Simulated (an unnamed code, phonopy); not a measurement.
## Pt: zero-point energy against volume, fitted and tested on a withheld row

System: Pt, 1 Pt in the cell, space group Fm-3m. From the study “Grüneisen parameters and expansion of Pt (Fm-3m)”.

Method: DFT LDA, scalar-relativistic, plane waves, PAW; PAW set soft_1 (unnamed code). Settings shared by all rows: cutoff 420 eV.

Results; the value marked ? is withheld:

| volume (Å³/atom) | zero-point energy (meV/atom) |
| --- | --- |
| 14.312 | 25.244 |
| 14.533 | 24.253 |
| 14.754 | 23.285 |
| 14.976 | 22.339 |
| 15.197 | 21.412 |
| 15.492 | ? |

**Question.** Choose a law, fit it, and give the withheld zero-point energy (volume = 15.492 Å³/atom).

**Law.** The zero-point energy is half the sum of ħω, so with a mean Grüneisen parameter its logarithm is a straight line in u = ln(V/14.976). In symbols, ln E_zp = c0 + c1 u, with zero-point energy in meV/atom.

**Fit.** Least squares on 5 rows: the means are -0.0151328 for u and 3.14704 for ln E_zp; the sums about the means are Sxx = 0.00225097 and Sxy = -0.00617155. So c1 = Sxy/Sxx = -2.74173 and c0 = 3.14704 − c1 × (-0.0151328) = 3.10555.

| volume (Å³/atom) | u | ln E_zp | computed | fit | computed − fit |
| --- | --- | --- | --- | --- | --- |
| 14.312 | -0.045351 | 3.2286 | 25.244 | 25.2769 | -0.0329 |
| 14.533 | -0.030027 | 3.1885 | 24.253 | 24.2369 | 0.0161 |
| 14.754 | -0.014935 | 3.1478 | 23.285 | 23.2545 | 0.0305 |
| 14.976 | 0 | 3.1063 | 22.339 | 22.3215 | 0.0175 |
| 15.197 | 0.014649 | 3.0640 | 21.412 | 21.4427 | -0.0307 |

The slope gives a mean γ = −c1 = 2.74, weighted by frequency.

**Prediction.** At volume = 15.492 Å³/atom, u = 0.033875, the fit gives ln E_zp = 3.0127, so the law predicts 20.3417 meV/atom. The computed value is 20.205 meV/atom, 0.1367 below the prediction (0.7 % of it). The row lies beyond the fitted rows, so this is an extrapolation.

So the prediction fails: the law follows the fitted rows but not this one.

Wall times in the study that this comes from, which may hold more runs than are used here (unnamed code, LDA, Pt, 1 atom, cutoff 420 eV), all on 8 threads of Arm Neoverse V2, shared host:

| run | k-mesh | q-mesh | runs | wall time |
| --- | --- | --- | --- | --- |
| SCF | 8×8×8 | – | 1 | 0.73 s |
| cell relaxation | 18×18×18 | – | 1 | 1.9 s |
| cell relaxation | 20×20×20 | – | 1 | 1.8 s |
| DFPT phonons | 20×20×20 | 4×4×4 | 6 | 75 to 78 s each |
| SCF | 20×20×20 | – | 5 | 0.55 to 1 s each |

[Hosts, paths, dates, database ids (printed as entryN), source tags and the programs' standing remarks are cut or masked in the printed files.]

[A step with changed settings may run another functional than the one named; its input shows which.]
